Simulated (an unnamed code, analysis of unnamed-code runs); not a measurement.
# A hop of O in RbIO3 (R3m), charge 0, part 3 of 3

Wanted: path and barrier of a jump of O in RbIO3 (R3m) at charge 0. The case: V_O hop (2.8 Å), in a cell of 60 host atoms with 1 O taken out.

unnamed code; plane-wave PAW DFT, PBEsol; nudged elastic band between two relaxed defect structures.

So far, barrier forward (eV): step 4 (nudged elastic band, charge 0, PBEsol) 0.299; step 6 (barrier from single points, PBEsol, denser k-mesh) 0.303.

### Step 8. Barrier from single points, HSE06

Analysis of the runs above: barrier from HSE06 single points on the PBEsol path.

It gives:

```yaml
barrier_forward: 0.2662 eV
barrier_backward: 0.2836 eV
end_less_start: -0.01740 eV
```

This gives 0.266 eV against the band's 0.299 eV.

### Step 9. Single point at the start point, LDA

Three single points with LDA show how much the barrier depends on that choice; lattice and path are kept. The start is shown; top and end are run alike.

This step: plane-wave PAW DFT, LDA; single point of a defect supercell on a structure of the PBEsol path.

q0.start.lda/input.yaml

```yaml
crystal:
  lattice:
    - [-3.15487098, 5.46439688, 7.83266062]
    - [6.30974197, 5.0e-08, 7.83266065]
    - [6.30974197, 10.92879367, -7.0e-08]
  atoms:
    - { symbol: Rb, position: [0.26087364, 0.25357258, 0.36239226] }
    - { symbol: Rb, position: [0.25370534, 0.59298824, 0.03788625] }
[... 9 atom lines left out ...]
    - { symbol: I, position: [0.50419723, 0.83397744, 0.41604442] }
[... 2 atom lines left out ...]
    - { symbol: O, position: [0.30066261, 0.92065391, 0.43822831] }
[... 7 atom lines left out ...]
    - { symbol: O, position: [0.50536856, 0.37956099, 0.3895312] }
[... 9 atom lines left out ...]
    - { symbol: Rb, position: [0.2600199, 0.91976736, 0.70624629] }
[... 4 atom lines left out ...]
    - { symbol: I, position: [0.008589, 0.33621993, 0.66286386] }
[... 1 atom line left out ...]
    - { symbol: I, position: [0.47952808, 0.17326124, 0.5860881] }
[... 4 atom lines left out ...]
    - { symbol: O, position: [0.80894765, 0.08646039, 0.52939514] }
[... 5 atom lines left out ...]
    - { symbol: O, position: [0.49819688, 0.04087209, 0.73071541] }
[... 2 atom lines left out ...]
    - { symbol: O, position: [0.03766866, 0.20309468, 0.57940618] }
[... 2 atom lines left out ...]
    - { symbol: O, position: [0.50100622, 0.03877283, 0.50016676] }
    - { symbol: O, position: [0.50741837, 0.37609494, 0.66779318] }
    - { symbol: O, position: [0.51752877, 0.70393128, 0.8329106] }
basis:
  ecutwfc: 420
  xc_grid: 2
hamiltonian:
  xc: lda
kpoints:
  mp_grid: { grid: [1, 1, 1], shift: [0.25, 0.25, 0.25] }
scf:
  occupations: { method: fixed }
  max_iter: 150
output:
  forces: true
  eigenvalues: true
checkpoint:
  write: "../q0.start.lda.run"
  compress: false
  write_wavefunctions: false
  write_every: 100000
```

Run with:

```sh
$ dft run input.yaml --threads 32 --pin off --max-ram 131891MiB --backend cuda --events-out ev --progress --plain --runs-dir out
```

Numbers of over 12 decimals in the logs are rounded to 6 here.

The program printed:

```text
[...]
Crystal: 59 atoms, lattice volume = 1080.247 Å³
Basis set: ecut = 420 eV, 21113 PW (Γ), exchange–correlation on 144×144×180 points (8 copies of the dense FFT grid, shifted against one another)
Bands: 320, of which v1, the nominal top of the filled ones, is band 261 counted from 1 (260 counted from 0)
Symmetry: 1 space group operations
[...]
k-points: 1
[...]
SCF iter   1: F=—  HF=-145722.333253 eV  |F-HF|=—  |Δ(HF+E_count)|=         —  Δρ=1.44e-2  dr2=2.06e0  ethr=1.77e-3  ⟨swp⟩=5.0  Hψ=1332  notcnv=0  defer=55
[...]
SCF iter   9: F=—  HF=-145721.814011 eV  |F-HF|=—  |Δ(HF+E_count)|=   1.12e-7  Δρ=7.72e-6  dr2=6.95e-7  ethr=4.72e-10  ⟨swp⟩=2.0  Hψ=466  notcnv=0  defer=39
[...]
SCF 1 converged in 10 iterations: F = -145721.814011 eV  dr2 = 5.87e-8
[...]
SCF converged after 10 iterations
[...]
[... 6 atoms left out ...]
  atom  33  Rb    -0.01673078     0.00880003    -0.03466185
  [... 4 atoms left out ...]
  atom  38  I      0.05015593    -0.03949132    -0.22558043
  [... 1 atom left out ...]
  atom  40  I     -0.17790553     0.10584344    -0.06853679
  [... 10 atoms left out ...]
  atom  51  O     -0.00225709    -0.12323278     0.05510023
  [... 2 atoms left out ...]
  atom  54  O      0.14707905     0.08385711     0.07312751
  [... 2 atoms left out ...]
  atom  57  O      0.10625172     0.06437011     0.05802948
  atom  58  O      0.14410236     0.08617088     0.08474374
  [... 1 atom left out ...]
  max |Σ_I F_I| component: 7.12e-5 eV/Å
--- Band table (eV) ---
[...]
```

Elapsed: 1.7 s, on 1 × NVIDIA GB200 with 32 threads of Arm Neoverse V2, shared host; peak memory 1.4 GiB; 3.8 s of CPU time.

This step gave:

```
free energy : -145721.8140 eV
```

### Step 10. Barrier from single points, LDA

Analysis of the runs above: barrier from LDA single points on the PBEsol path.

It gives:

- barrier forward: 0.2765 eV
- barrier backward: 0.2940 eV
- end less start: -0.01756 eV

This gives 0.276 eV against the band's 0.299 eV.

### Step 11. Single point at the start point, r2SCAN

Three single points with a meta-GGA, at its higher cutoff of 500 eV, show what it does to the barrier on the path found. The start is shown; top and end are run alike.

This step: plane-wave PAW DFT, r2SCAN; single point of a defect supercell on a structure of the PBEsol path.

q0.start.r2scan/input.yaml, as its differences from q0.start.lda/input.yaml of step 9:

```diff
@@ -31,6 +31,6 @@
 basis:
-  ecutwfc: 420
+  ecutwfc: 500
   xc_grid: 2
 hamiltonian:
-  xc: lda
+  xc: r2scan
 kpoints:
@@ -44,3 +44,3 @@
 checkpoint:
-  write: "../q0.start.lda.run"
+  write: "../q0.start.r2scan.run"
   compress: false
```

The program printed:

```text
[...]
Crystal: 59 atoms, lattice volume = 1080.247 Å³
Basis set: ecut = 500 eV, 27463 PW (Γ), exchange–correlation on 150×150×192 points (8 copies of the dense FFT grid, shifted against one another)
Bands: 320, of which v1, the nominal top of the filled ones, is band 261 counted from 1 (260 counted from 0)
Symmetry: 1 space group operations
[...]
k-points: 1
[...]
SCF iter   1: F=—  HF=-149539.216542 eV  |F-HF|=—  |Δ(HF+E_count)|=         —  Δρ=7.21e-3  dr2=4.89e-1  dr2_τ=2.46e0  ethr=1.77e-3  ⟨swp⟩=6.0  Hψ=1275  notcnv=0  defer=56
[...]
SCF iter   8: F=—  HF=-149539.977484 eV  |F-HF|=—  |Δ(HF+E_count)|=   5.10e-8  Δρ=9.65e-6  dr2=9.43e-7  dr2_τ=1.03e-7  ethr=2.05e-9  ⟨swp⟩=2.0  Hψ=443  notcnv=0  defer=39
[...]
SCF 1 converged in 10 iterations: F = -149539.977484 eV  dr2 = 5.72e-8
[...]
SCF converged after 10 iterations
[...]
[... 6 atoms left out ...]
  atom  33  Rb     0.00258585     0.00459435     0.01711981
  [... 4 atoms left out ...]
  atom  38  I     -0.14444673     0.07781816    -0.54231950
  [... 1 atom left out ...]
  atom  40  I     -0.13089991     0.07539573    -0.35329733
  [... 10 atoms left out ...]
  atom  51  O     -0.01559854    -0.28240675     0.12948641
  [... 2 atoms left out ...]
  atom  54  O      0.39920448     0.19115223     0.17123575
  [... 2 atoms left out ...]
  atom  57  O      0.23696842     0.14570341     0.13247869
  atom  58  O      0.39167454     0.24489829     0.24105977
  [... 1 atom left out ...]
  max |Σ_I F_I| component: 6.45e-4 eV/Å
--- Band table (eV) ---
[...]
```

Elapsed: 2 s, on 1 × NVIDIA GB200 with 32 threads; peak memory 1.5 GiB; 4.5 s of CPU time.

This step gave:

| Item | Value |
| --- | --- |
| free energy | -149539.9775 eV |

### Step 12. Barrier from single points, r2SCAN

Analysis of the runs above: barrier from r2SCAN single points on the PBEsol path.

It gives:

| Property | Result |
| --- | --- |
| barrier forward | 0.2637 eV |
| barrier backward | 0.2855 eV |
| end less start | -0.02174 eV |

This gives 0.264 eV against the band's 0.299 eV.

### Step 13. Summary of results

| Quantity | Value |
| --- | --- |
| barrier forward | 0.30 eV |
| barrier backward | 0.32 eV |
| end less start | -0.02 eV |
| hop length | 2.61 Å |
| band iterations, as the log counts them | 14 |
| barrier from single points, PBEsol, denser k-mesh | 0.30 eV |
| barrier from single points, HSE06 | 0.27 eV |
| barrier from single points, LDA | 0.28 eV |
| barrier from single points, r2SCAN | 0.26 eV |

What this shows: The top of the band lies 0.30 eV above the start and 0.32 eV above the end. With an assumed prefactor of 1e13 per second it gives one hop a second along this one path at about 120 K; whether such hops link up through the crystal wasn't checked. Across functionals on this path (PBEsol 0.299, HSE06 0.266, LDA 0.276 and r2SCAN 0.264 eV) the forward values spread by 0.036 eV. The order of the top as a saddle was not checked for all atoms, so a bent path could be lower. Keep in mind: one k-point off the zone centre stands for the whole zone; spin–orbit coupling, which can matter with heavy atoms, is left out.

[Logs are printed without paths, hosts, clocks, repeated set-up lines and the standing remarks that a program may print on its own settings, such as how far it seeks lower states.]

[Hosts, paths, dates, database ids (printed as entryN), source tags and the programs' standing remarks are cut or masked in the printed files.]
